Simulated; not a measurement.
# Bands by layer and vacuum level of the (211) face of bcc Li (8-atom slab), part 4 of 4

Aim: the bands that angle-resolved photoemission would see on the (211) face of bcc Li (8-atom slab), and the vacuum level.

DFT, PBE, plane-wave PAW, default files, scalar-relativistic (the session's first sound run).

So far, work function, upper face (eV): step 3 (relaxing the atoms, PBE) 2.99; step 4 (bands by layer, PBE) 2.98; step 5 (with r²SCAN, r2SCAN) 2.97.

**6. Constant-energy maps (continued)**

A(k, E = -0.50 eV), top over kx and ky. Zero: Fermi level; centre [0, 0, 0]; axes [1, 0, 0], [0, 1, 0].

Values in eV⁻¹, 12 rows by 16 columns, each cell a mean:
```
0.667 0.468 0.414 0.268 0.471 0.614 0.511 0.599 0.316 0.248 0.356 0.331 0.180 0.339 0.315 0.308
0.512 0.479 0.639 0.378 0.279 0.446 0.549 0.718 0.497 0.374 0.421 0.288 0.477 0.509 0.326 0.361
0.437 0.567 0.480 0.490 0.276 0.278 0.374 0.236 0.213 0.395 0.276 0.301 0.467 0.459 0.612 0.422
0.319 0.356 0.504 0.629 0.443 0.384 0.416 0.295 0.569 0.484 0.385 0.323 0.442 0.630 0.464 0.533
0.248 0.323 0.376 0.227 0.272 0.360 0.297 0.290 0.564 0.561 0.609 0.396 0.271 0.490 0.461 0.555
0.379 0.390 0.397 0.304 0.499 0.553 0.435 0.291 0.415 0.600 0.542 0.530 0.305 0.252 0.382 0.353
0.353 0.382 0.252 0.305 0.530 0.542 0.600 0.415 0.291 0.435 0.553 0.499 0.304 0.397 0.390 0.379
0.555 0.461 0.490 0.271 0.396 0.609 0.561 0.564 0.290 0.297 0.360 0.272 0.227 0.376 0.323 0.248
0.533 0.464 0.630 0.442 0.323 0.385 0.484 0.569 0.295 0.416 0.384 0.443 0.629 0.504 0.356 0.319
0.422 0.612 0.459 0.467 0.301 0.276 0.395 0.213 0.236 0.374 0.278 0.276 0.490 0.480 0.567 0.437
0.361 0.326 0.509 0.477 0.288 0.421 0.374 0.497 0.718 0.549 0.446 0.279 0.378 0.639 0.479 0.512
0.308 0.315 0.339 0.180 0.331 0.356 0.248 0.316 0.599 0.511 0.614 0.471 0.268 0.414 0.468 0.667
```
Columns: kx (Å⁻¹) from -2.03 to 2.03; rows upwards: ky (Å⁻¹) from -2.03 to 2.03.

Levels are drawn here with a half width of 0.2 eV, so heights of A(k,E) don't compare between steps with other widths.

In the map at +0.00 eV the intensity peaks 2.06 Å⁻¹ from the map's centre (the map runs past the first zone), and 81 % of the points pass 30 % of that peak; the grid step of 0.17 Å⁻¹ is coarse against sharp contours.

**7. Another try**

In this try the input is made faulty on purpose, to show what that does.

This step: DFT, PBE, plane-wave PAW, default files, scalar-relativistic; changed: scf.max_iter = 2.

input.yaml

```yaml
crystal:
  lattice:
    - [5.8195156884, 0.0, 0.0]
    - [-7.4066563307, 2.5917898158, 0.0]
    - [0.0, 0.0, 26.0286600801]
  atoms:
    - { symbol: Li, position: [0.7493595037, 0.7493595037, 0.680271613] }
    - { symbol: Li, position: [0.3283022709, 0.8283022709, 0.632977837] }
    - { symbol: Li, position: [0.1066787853, 0.1066787853, 0.5791273235] }
    - { symbol: Li, position: [0.7499999998, 0.2499999998, 0.527520927] }
    - { symbol: Li, position: [0.4166666668, 0.4166666668, 0.472479073] }
    - { symbol: Li, position: [0.0599878813, 0.5599878813, 0.4208726765] }
    - { symbol: Li, position: [0.8383643958, 0.8383643958, 0.367022163] }
    - { symbol: Li, position: [0.4173071629, 0.9173071629, 0.319728387] }
kpoints:
  mp_grid: { grid: [20, 20, 1] }
scf:
  occupations: { method: fermi_dirac, width: 0.05 }
  n_extra_bands: 8
  max_iter: 2
hamiltonian:
  xc: pbe
  pseudopotentials: { kind: paw }
output:
  forces: true
  write_potential: true
  volumetric_format: []
  dos:
    projected: true
    de: 0.05
    e_range: [-30, 12]
    method: { smearing: { sigma: 0.15, scheme: gaussian } }
```

Run with:

```sh
$ dft run input.yaml --threads 2 --pin off --max-ram 4096MiB --backend cpu --events-out ev --progress --plain --runs-dir out
```

Numbers of over 12 decimals in the logs are rounded to 6 here.

Log:

```text
basis.fft_grid_basis auto: the FFT boxes are laid along the combinations [[1, 1, 0], [-2, -1, 0], [0, 0, 1]] of the cell's own vectors, 3.039, 4.963 and 26.029 Å long. The dense box has 24×36×180 points. Along the cell's own vectors, as sized, it would have 40×54×180, 2.50 times as many. basis.fft_grid_basis: typed keeps the cell's own vectors: state it where this run's energies or levels are differenced outside the  [...]
scf.n_extra_bands = 8 over 12 filled bands (N_el = 24.0): the run solves 20 bands
Engine: dft, aarch64-unknown-linux-gnu
Pseudopotentials: kind: paw
Pseudopotential: Li, paw, valence charge 3, recommended cutoff 420 eV (normal), Li.paw
Functional definition: PBE
  parameter kappa = 0.804
  parameter beta = 0.066725
  exchange = pbe_x(kappa = kappa, mu = beta*pi^2/3)
  correlation = pbe_c(beta = beta)
Crystal: 8 atoms, lattice volume = 392.589 Å³
Basis set: ecut = 420 eV, 7661 PW (Γ), FFT grids on a1+a2, −2a1−a2, a3, exchange–correlation on 48×72×360 points (8 copies of the dense FFT grid, shifted against one another)
Bands: 20, of which v1, the nominal top of the filled ones, is band 12 counted from 1 (11 counted from 0)
Symmetry: 4 space group operations
Space group: P21/m (ITA 11), of the structure as read, at distance tolerance 7.3e-5 Å
k-points: 121 of 400
Non-local potential: Li, projectors of the file, l = 0: 3, l = 1: 2, l = 2: 1
PAW form: soft (Blöchl's): semilocal exchange-correlation on the pseudo side does not see the compensation charge
PAW one-centre angular grid: Li, 110 points (default); XC on 64 Gauss nodes
Initial density: superposition of atomic densities (neutral atoms: chi_scale 0, normalization atom), corrected by the library's trained network
Initial wavefunctions: pseudopotential atomic-orbital guess
Functional: x = pbe(κ = 0.804, μ = 0.219515), c = pbe(β = 0.066725)
SCF iter   1: F=—  HF=-1636.530315 eV  |F-HF|=—  |Δ(HF+E_count)|=         —  Δρ=6.02e-4  dr2=3.42e-2  ethr=1.77e-3  ⟨swp⟩=7.2  Hψ=31761  notcnv=0
preconditioner: auto → LDOS  [metal: Δε(μ)=0.015 eV  Ē_g=3.348 eV  σ=0.050 eV  W_gap=0.07  n_scr=32 (ndim 8)  ℏωp=5.3 eV  f_vac=0.477  D(μ)=3.89/eV (n_scr^D=16)  β→1.0]
SCF iter   2: F=—  HF=-1636.528600 eV  |F-HF|=—  |Δ(HF+E_count)|=   1.71e-3  Δρ=1.88e-4  dr2=7.45e-4  ethr=1.42e-4  ⟨swp⟩=6.5  Hψ=14164  notcnv=0
Error: did not converge after 2 iterations: dr2 = 7.45e-4 (threshold 1.00e-7), under the density mixer `msr1`, which `scf.mixing.algorithm: auto` chose by the deck's other keys (type `scf.mixing.algorithm: msr1` to keep it); raise `scf.max_iter`, which need not help a stalled SCF, or adjust the mixing (`scf.mixing`) or, under a smearing, its width (`scf.occupations.width`, in either direction: another width is another result); this SCF holds its density and magnetisation to the symmetry operations that it keeps, and cannot end on a state that breaks one of them: if the state sought breaks one, re-run with `crystal.symmetry.detect: [rest of the remark cut]
```

It took 23 s on 2 threads of Arm Neoverse V1, shared host; peak memory 0.96 GiB.

No converged result was reached; the numbers in the log don't describe the system.

The program's message: “Error: did not converge after 2 iterations: dr2 = 7.45e-4 (threshold 1.00e-7), under the density mixer `msr1`, which `scf.mixing.algorithm: auto` chose by the deck's other keys (type `scf.mixing.algor …”

The fault put into the input: too few SCF iterations (scf.max_iter = 2).

**8. Results**

* work function: 2.98 eV
* states held at the top: 0.16 eV at (½,0) (39 % on each face); 1.20 eV at (½,½) (42 % on each face)

In words: The Fermi level of the (211) face of bcc Li (8-atom slab) lies 2.98 eV below the vacuum. 2 levels of weight over 0.3 between −3.0 and 2.2 eV at the labelled points keep to the outer layers (over 36 % in the top region, under 6 % in the middle), as surface states do (in so thin a slab a quantum-well level with a node in the middle can look the same); of these the nearest to the zero is at 0.16 eV ((½,0)), an empty state that only inverse or two-photon photoemission would see. With r²SCAN, the work function stays within 0.02 eV. Small or evenly spaced maxima in the DOS and spectra can be ripples of the k-mesh or the slab's few quantum-well levels. The slab's own atoms span 9.4 Å, so bulk bands appear as a few quantum-well levels, and states of the two faces can mix.

[Logs are printed without paths, hosts, clocks, repeated set-up lines and the standing remarks that a program may print on its own settings, such as how far it seeks lower states.]

[Hosts, paths, dates, database ids (printed as entryN), source tags and the programs' standing remarks are cut or masked in the printed files.]

[Maps of the electrostatic potential energy from the program leave out the sawtooth potential of an applied field or a dipole correction, so their vacuum need not be flat; work functions include it.]
